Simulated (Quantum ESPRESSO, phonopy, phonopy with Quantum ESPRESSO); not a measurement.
# Grüneisen parameters and expansion of CaS (Fm-3m), part 2 of 3

Which modes of CaS drive its thermal expansion?

Experimental results on record:
- heat capacity C_P per formula unit 47.4 J/mol/K near room temperature (given in “High-Throughput Prediction of Finite-Temperature Properties using the Quasi-Harmonic Approximation”, 2016, arXiv:1603.06924)

Quantum ESPRESSO 7.5; DFT LDA, scalar-relativistic, plane waves, PseudoDojo norm-conserving pseudopotentials.

So far. Step 12 (Phonons, V/V0 1.015): The time given is that of the 2 pw.x runs on displaced cells behind this step. Step 13 (Self-consistent run, V/V0 0.985): The run ends at a pressure of 1.05 GPa.

The database entry behind the starting cell differs from later determinations by our own check (0.1 to 0.3 % short, probably kX units), so it need not match the best structure at ambient conditions.

### Step 14. Zone-centre response

Contents of ph.in:

```
phonons
&inputph
   prefix = 'x'
   outdir = './tmp'
   fildyn = 'x.dyn'
   tr2_ph = 1.0d-18
   epsil = .true.
/
0.000000000 0.000000000 0.000000000
```

Contents of scf.in:

```
&control
   calculation = 'scf'
   prefix = 'x'
   outdir = './tmp'
   pseudo_dir = './pseudo'
   tprnfor = .true.
   tstress = .true.
/
&system
   ibrav = 0
   nat = 2
   ntyp = 2
   ecutwfc = 72.0
   occupations = 'fixed'
   nbnd = 10
/
&electrons
   conv_thr = 1.0d-12
   mixing_beta = 0.7
   electron_maxstep = 100
/
ATOMIC_SPECIES
 Ca     40.0780  Ca.upf
 S      32.0600  S.upf
CELL_PARAMETERS angstrom
     0.000000000    2.767134585    2.767134585
     2.767134585    0.000000000    2.767134585
     2.767134585    2.767134585    0.000000000
ATOMIC_POSITIONS crystal
 Ca     0.000000000   0.000000000   0.000000000
 S      0.500000000   0.500000000   0.500000000
K_POINTS automatic
 8 8 8 0 0 0
```

Command:

```bash
$ OMP_NUM_THREADS=1 mpirun -n 8 ph.x -nk 8 -in ph.in > ph.out
```

Run time: 52 s. Hardware: 8 MPI ranks of Arm Neoverse V1, shared host.

The Born charges sum to zero within 0.0040 e; the rest is removed before use. Acoustic frequencies in this log differ from zero by the error of the sum rule, which ph.x does not impose.

### Step 15. Forces on a displaced cell

System of this step: CaS. It takes space group Imm2 (No. 44, orthorhombic). Conventional cell: a = 7.827 Å, b = 11.069 Å, c = 7.827 Å, α = 90.00°, β = 90.00°, γ = 90.00°. Ca has 6 S at 2.75 to 2.78 Å nearest. Nearest to Ca lie 6 S at 2.77 Å. Nearest to S lie 6 Ca at 2.77 Å. Farther neighbours and most contacts between anions are not listed.

Contents of disp-00001.in:

```
&control
   calculation = 'scf'
   prefix = 'x'
   outdir = './tmp'
   pseudo_dir = './pseudo'
   tprnfor = .true.
   disk_io = 'none'
/
&system
   ibrav = 0
   nat = 16
   ntyp = 2
   ecutwfc = 72.0
   occupations = 'fixed'
   nbnd = 66
/
&electrons
   conv_thr = 1.0d-11
   mixing_beta = 0.7
   electron_maxstep = 100
/
ATOMIC_SPECIES
 Ca     40.0780  Ca.upf
 S      32.0600  S.upf
CELL_PARAMETERS angstrom
     0.000000000    5.534269169    5.534269169
     5.534269169    0.000000000    5.534269169
     5.534269169    5.534269169    0.000000000
ATOMIC_POSITIONS crystal
 Ca     0.002555375   0.000000000   0.000000000
 Ca     0.500000000   0.000000000   0.000000000
 Ca     0.000000000   0.500000000   0.000000000
 Ca     0.500000000   0.500000000   0.000000000
 Ca     0.000000000   0.000000000   0.500000000
 Ca     0.500000000   0.000000000   0.500000000
 Ca     0.000000000   0.500000000   0.500000000
 Ca     0.500000000   0.500000000   0.500000000
 S      0.250000000   0.250000000   0.250000000
 S      0.750000000   0.250000000   0.250000000
 S      0.250000000   0.750000000   0.250000000
 S      0.750000000   0.750000000   0.250000000
 S      0.250000000   0.250000000   0.750000000
 S      0.750000000   0.250000000   0.750000000
 S      0.250000000   0.750000000   0.750000000
 S      0.750000000   0.750000000   0.750000000
K_POINTS automatic
 3 3 3 0 0 0
```

Command:

```bash
$ OMP_NUM_THREADS=1 mpirun -n 4 pw.x -nk 4 -in disp-00001.in > disp-00001.out
```

The job ended after 2.5 min (4 MPI ranks).

### Step 16. Phonons, V/V0 0.985

This step: DFT LDA, scalar-relativistic, plane waves, PseudoDojo norm-conserving pseudopotentials (phonopy with Quantum ESPRESSO 4.10.0 / 7.5).

It took 2.7 min on 8 threads.

No mode is imaginary beyond numerical noise along the path. The highest zone-centre mode (no LO–TO term) moved by +3.2 % for a volume change of -1.5 %.

The time given is that of the 2 pw.x runs on displaced cells behind this step.

### Step 17. Ground state at this cell, V/V0 1.03

This step: DFT LDA, scalar-relativistic, plane waves, PseudoDojo norm-conserving pseudopotentials (Quantum ESPRESSO 7.5).

System of this step: CaS. It takes space group Fm-3m (No. 225, cubic). Conventional cell: a = 5.617 Å, b = 5.617 Å, c = 5.617 Å, α = 90.00°, β = 90.00°, γ = 90.00°. Nearest to Ca lie 6 S at 2.81 Å. S has 6 Ca at 2.81 Å nearest. Farther neighbours and most contacts between anions are not listed.

Changes to scf.in since step 14:

```diff
@@ -25,5 +25,5 @@
 CELL_PARAMETERS angstrom
-     0.000000000    2.767134585    2.767134585
-     2.767134585    0.000000000    2.767134585
-     2.767134585    2.767134585    0.000000000
+     0.000000000    2.808647785    2.808647785
+     2.808647785    0.000000000    2.808647785
+     2.808647785    2.808647785    0.000000000
 ATOMIC_POSITIONS crystal
```

Command:

```bash
$ OMP_NUM_THREADS=1 mpirun -n 8 pw.x -nk 8 -in scf.in > scf.out
```

The job ended after 6.3 s (8 MPI ranks).

The run ends at a pressure of -1.88 GPa.

### Step 18. Born charges and dielectric tensor

ph.in is that of step 14.

scf.in is that of step 17.

Command:

```bash
$ OMP_NUM_THREADS=1 mpirun -n 8 ph.x -nk 8 -in ph.in > ph.out
```

The job ended after 82 s (8 MPI ranks; 11 min of CPU time).

The Born charges sum to zero within 0.0034 e; the rest is removed before use. Acoustic frequencies in this log differ from zero by the error of the sum rule, which ph.x does not impose.

### Step 19. A displaced supercell

System of this step: CaS. Symmetry: Imm2, No. 44, orthorhombic system. Conventional cell: a = 7.944 Å, b = 11.235 Å, c = 7.944 Å, α = 90.00°, β = 90.00°, γ = 90.00°. Ca has 6 S at 2.79 to 2.82 Å nearest. Nearest to Ca lie 6 S at 2.81 Å. S has 6 Ca at 2.81 Å nearest. Farther neighbours and most contacts between anions are not listed.

Changes to disp-00001.in since step 15:

```diff
@@ -25,7 +25,7 @@
 CELL_PARAMETERS angstrom
-     0.000000000    5.534269169    5.534269169
-     5.534269169    0.000000000    5.534269169
-     5.534269169    5.534269169    0.000000000
+     0.000000000    5.617295570    5.617295570
+     5.617295570    0.000000000    5.617295570
+     5.617295570    5.617295570    0.000000000
 ATOMIC_POSITIONS crystal
- Ca     0.002555375   0.000000000   0.000000000
+ Ca     0.002517606   0.000000000   0.000000000
  Ca     0.500000000   0.000000000   0.000000000
```

Command:

```bash
$ OMP_NUM_THREADS=1 mpirun -n 4 pw.x -nk 4 -in disp-00001.in > disp-00001.out
```

The job ended after 4 min (4 MPI ranks).

### Step 20. Phonons, V/V0 1.03

This step: DFT LDA, scalar-relativistic, plane waves, PseudoDojo norm-conserving pseudopotentials (phonopy with Quantum ESPRESSO 4.10.0 / 7.5).

Wall time 4 min (8 threads); 29 min of CPU time.

No mode is imaginary beyond numerical noise along the path. The highest zone-centre mode (no LO–TO term) moved by -6.2 % for a volume change of +3.0 %.

The time given is that of the 2 pw.x runs on displaced cells behind this step.

### Step 21. Self-consistent run, V/V0 0.97

This step: DFT LDA, scalar-relativistic, plane waves, PseudoDojo norm-conserving pseudopotentials (Quantum ESPRESSO 7.5).

System of this step: CaS. It takes space group Fm-3m (No. 225, cubic). The conventional cell has a = 5.506 Å, b = 5.506 Å, c = 5.506 Å, α = 90.00°, β = 90.00°, γ = 90.00°. Nearest to Ca lie 6 S at 2.75 Å. Nearest to S lie 6 Ca at 2.75 Å. Farther neighbours and most contacts between anions are not listed.

Changes to scf.in since step 18:

```diff
@@ -25,5 +25,5 @@
 CELL_PARAMETERS angstrom
-     0.000000000    2.808647785    2.808647785
-     2.808647785    0.000000000    2.808647785
-     2.808647785    2.808647785    0.000000000
+     0.000000000    2.753016306    2.753016306
+     2.753016306    0.000000000    2.753016306
+     2.753016306    2.753016306    0.000000000
 ATOMIC_POSITIONS crystal
```

Command:

```bash
$ OMP_NUM_THREADS=1 mpirun -n 8 pw.x -nk 8 -in scf.in > scf.out
```

It took 4.3 s on 8 MPI ranks.

The run ends at a pressure of 2.19 GPa.

### Step 22. Born charges and dielectric tensor

ph.in is that of step 18.

scf.in is that of step 21.

Command:

```bash
$ OMP_NUM_THREADS=1 mpirun -n 8 ph.x -nk 8 -in ph.in > ph.out
```

The job ended after 52 s (8 MPI ranks; 6.9 min of CPU time).

The Born charges sum to zero within 0.0043 e; the rest is removed before use. Acoustic frequencies in this log differ from zero by the error of the sum rule, which ph.x does not impose.

### Step 23. Forces on a displaced cell

System of this step: CaS. It takes space group Imm2 (No. 44, orthorhombic). Conventional cell: a = 7.787 Å, b = 11.012 Å, c = 7.787 Å, α = 90.00°, β = 90.00°, γ = 90.00°. Nearest to Ca lie 6 S at 2.74 to 2.77 Å. Nearest to Ca lie 6 S at 2.75 Å. Ca has 6 S at 2.75 Å nearest. Nearest to S lie 6 Ca at 2.75 Å. Farther neighbours and most contacts between anions are not listed.

Changes to disp-00001.in since step 19:

```diff
@@ -25,7 +25,7 @@
 CELL_PARAMETERS angstrom
-     0.000000000    5.617295570    5.617295570
-     5.617295570    0.000000000    5.617295570
-     5.617295570    5.617295570    0.000000000
+     0.000000000    5.506032611    5.506032611
+     5.506032611    0.000000000    5.506032611
+     5.506032611    5.506032611    0.000000000
 ATOMIC_POSITIONS crystal
- Ca     0.002517606   0.000000000   0.000000000
+ Ca     0.002568480   0.000000000   0.000000000
  Ca     0.500000000   0.000000000   0.000000000
```

Command:

```bash
$ OMP_NUM_THREADS=1 mpirun -n 4 pw.x -nk 4 -in disp-00001.in > disp-00001.out
```

Wall time 2.6 min (4 MPI ranks); 11 min of CPU time.

### Step 24. Lattice dynamics at this volume, V/V0 0.97

This step: DFT LDA, scalar-relativistic, plane waves, PseudoDojo norm-conserving pseudopotentials (phonopy with Quantum ESPRESSO 4.10.0 / 7.5).

Elapsed: 2.6 min, on 8 threads.

No mode is imaginary beyond numerical noise along the path. The highest zone-centre mode (no LO–TO term) moved by +6.4 % for a volume change of -3.0 %.

The time given is that of the 2 pw.x runs on displaced cells behind this step.

### Step 25. Self-consistent run, V/V0 1.05

This step: DFT LDA, scalar-relativistic, plane waves, PseudoDojo norm-conserving pseudopotentials (Quantum ESPRESSO 7.5).

System of this step: CaS. Symmetry: Fm-3m, No. 225, cubic system. Conventional cell: a = 5.653 Å, b = 5.653 Å, c = 5.653 Å, α = 90.00°, β = 90.00°, γ = 90.00°. Nearest to Ca lie 6 S at 2.83 Å. Nearest to S lie 6 Ca at 2.83 Å. Farther neighbours and most contacts between anions are not listed.

Changes to scf.in since step 22:

```diff
@@ -25,5 +25,5 @@
 CELL_PARAMETERS angstrom
-     0.000000000    2.753016306    2.753016306
-     2.753016306    0.000000000    2.753016306
-     2.753016306    2.753016306    0.000000000
+     0.000000000    2.826710325    2.826710325
+     2.826710325    0.000000000    2.826710325
+     2.826710325    2.826710325    0.000000000
 ATOMIC_POSITIONS crystal
```

Command:

```bash
$ OMP_NUM_THREADS=1 mpirun -n 8 pw.x -nk 8 -in scf.in > scf.out
```

Wall time 5.7 s (8 MPI ranks); 44 s of CPU time.

The run ends at a pressure of -2.98 GPa.

### Step 26. Born charges and dielectric tensor

ph.in is that of step 22.

scf.in is that of step 25.

Command:

```bash
$ OMP_NUM_THREADS=1 mpirun -n 8 ph.x -nk 8 -in ph.in > ph.out
```

It took 84 s on 8 MPI ranks; 11 min of CPU time.

The Born charges sum to zero within 0.0031 e; the rest is removed before use. Acoustic frequencies in this log differ from zero by the error of the sum rule, which ph.x does not impose.

### Step 27. Forces on a displaced cell

System of this step: CaS. Symmetry: Imm2, No. 44, orthorhombic system. Conventional cell: a = 7.995 Å, b = 11.307 Å, c = 7.995 Å, α = 90.00°, β = 90.00°, γ = 90.00°. Nearest to Ca lie 6 S at 2.81 to 2.84 Å. Nearest to Ca lie 6 S at 2.83 Å. Ca has 6 S at 2.83 Å nearest. Nearest to S lie 6 Ca at 2.83 Å. Farther neighbours and most contacts between anions are not listed.

Changes to disp-00001.in since step 23:

```diff
@@ -25,7 +25,7 @@
 CELL_PARAMETERS angstrom
-     0.000000000    5.506032611    5.506032611
-     5.506032611    0.000000000    5.506032611
-     5.506032611    5.506032611    0.000000000
+     0.000000000    5.653420650    5.653420650
+     5.653420650    0.000000000    5.653420650
+     5.653420650    5.653420650    0.000000000
 ATOMIC_POSITIONS crystal
- Ca     0.002568480   0.000000000   0.000000000
+ Ca     0.002501518   0.000000000   0.000000000
  Ca     0.500000000   0.000000000   0.000000000
```

Command:

```bash
$ OMP_NUM_THREADS=1 mpirun -n 4 pw.x -nk 4 -in disp-00001.in > disp-00001.out
```

Elapsed: 4.1 min, on 4 MPI ranks; 16 min of CPU time.

### Step 28. Lattice dynamics at this volume, V/V0 1.05

This step: DFT LDA, scalar-relativistic, plane waves, PseudoDojo norm-conserving pseudopotentials (phonopy with Quantum ESPRESSO 4.10.0 / 7.5).

It took 4.1 min on 8 threads.

Phonopy, LO-TO term from ph.x's tensors. The phonon branches at the labelled points (cm⁻¹):

```
    point  branch 1  branch 2  branch 3  branch 4  branch 5  branch 6
        Γ         0         0         0       217       217       335
  halfway        99        99       172       225       225       278
        X       122       122       182       223       223       240
  halfway       124       140       180       220       225       240
        U       131       172       182       212       229       239
jump to K       131       172       182       212       229       239
  halfway       115       126       176       192       230       298
        Γ         0         0         0       217       217       335
  halfway       104       104       155       208       208       319
        L       156       156       191       191       257       270
  halfway       147       157       202       206       242       244
        W       160       160       180       200       236       236
  halfway       135       147       177       217       228       239
        X       122       122       182       223       223       240
```

No mode is imaginary beyond numerical noise along the path. The highest zone-centre mode (no LO–TO term) moved by -10.2 % for a volume change of +5.0 %.

The time given is that of the 2 pw.x runs on displaced cells behind this step.

### Step 29. How the modes move with volume

This step: DFT LDA, scalar-relativistic, plane waves, PseudoDojo norm-conserving pseudopotentials (phonopy 4.10.0).

This step gave:

```yaml
share_of_modes_with_a_negative_grueneisen_parameter: 0
```

Mean Grüneisen, by row:

```
T (K)  heat-capacity-weighted mean  root mean square
   50                        1.109             1.291
  100                        1.334             1.478
  200                        1.411             1.537
  300                        1.425             1.548
  500                        1.432             1.553
  800                        1.435             1.555
```

Mean mode Grueneisen parameter against wavenumber:

```
wavenumber (cm⁻¹)  mean mode Grueneisen parameter
                6                               -
               18                               -
               29                            1.01
               41                           0.547
               53                            1.07
               64                           0.779
               76                           0.915
               88                           0.937
              100                            0.88
              112                            0.78
              123                            0.55
              135                           0.809
              147                            1.03
              158                            1.27
              170                             1.3
              182                           0.776
              194                            1.03
              205                            1.59
              217                            1.65
              229                            1.83
              240                            1.89
              252                            1.95
              264                            1.88
              276                            1.33
              288                            1.14
              299                             1.1
              311                            1.06
              323                            1.05
              334                            1.05
              346                            1.06
```

Volume series, by row:

```
 V/V0  V (Å³/atom)  pressure (GPa)  E - E0 (meV/atom)  gap (eV)  zero-point energy (meV/atom)  lowest on the path (cm⁻¹)  highest at Gamma without the LO-TO term (cm⁻¹)
 0.97        20.87            2.19              4.302     1.885                         40.44                          0                                           257.6
0.985        21.19           1.051              1.047      1.93                         39.53                          0                                           249.8
    1        21.51          -0.004                  0     1.973                         38.64                          0                                           242.1
1.015        21.83          -0.979              0.996     2.014                         37.77                          0                                           234.6
 1.03        22.16          -1.883              3.883     2.052                         36.92                          0                                           227.2
 1.05        22.59          -2.984              10.43     2.101                         35.81                          0                                           217.4
```

Optical frequency at Gamma without the LO-TO term, mode 4 against V/V0:

```
  V/V0  optical frequency at Gamma without the LO-TO term, mode 4 (cm⁻¹)
0.9700                                                               258
0.9850                                                               250
1.0000                                                               242
1.0150                                                               235
1.0300                                                               227
1.0500                                                               217
```

(Part 2 of 3 ends here.)

[Logs are printed without paths, hosts, clocks, repeated set-up lines and the standing remarks that a program may print on its own settings, such as how far it seeks lower states.]

[Hosts, paths, dates, database ids (printed as entryN), source tags and the programs' standing remarks are cut or masked in the printed files.]

[A step with changed settings may run another functional than the one named; its input shows which.]

[Of the runs on displaced cells, only some may be shown.]
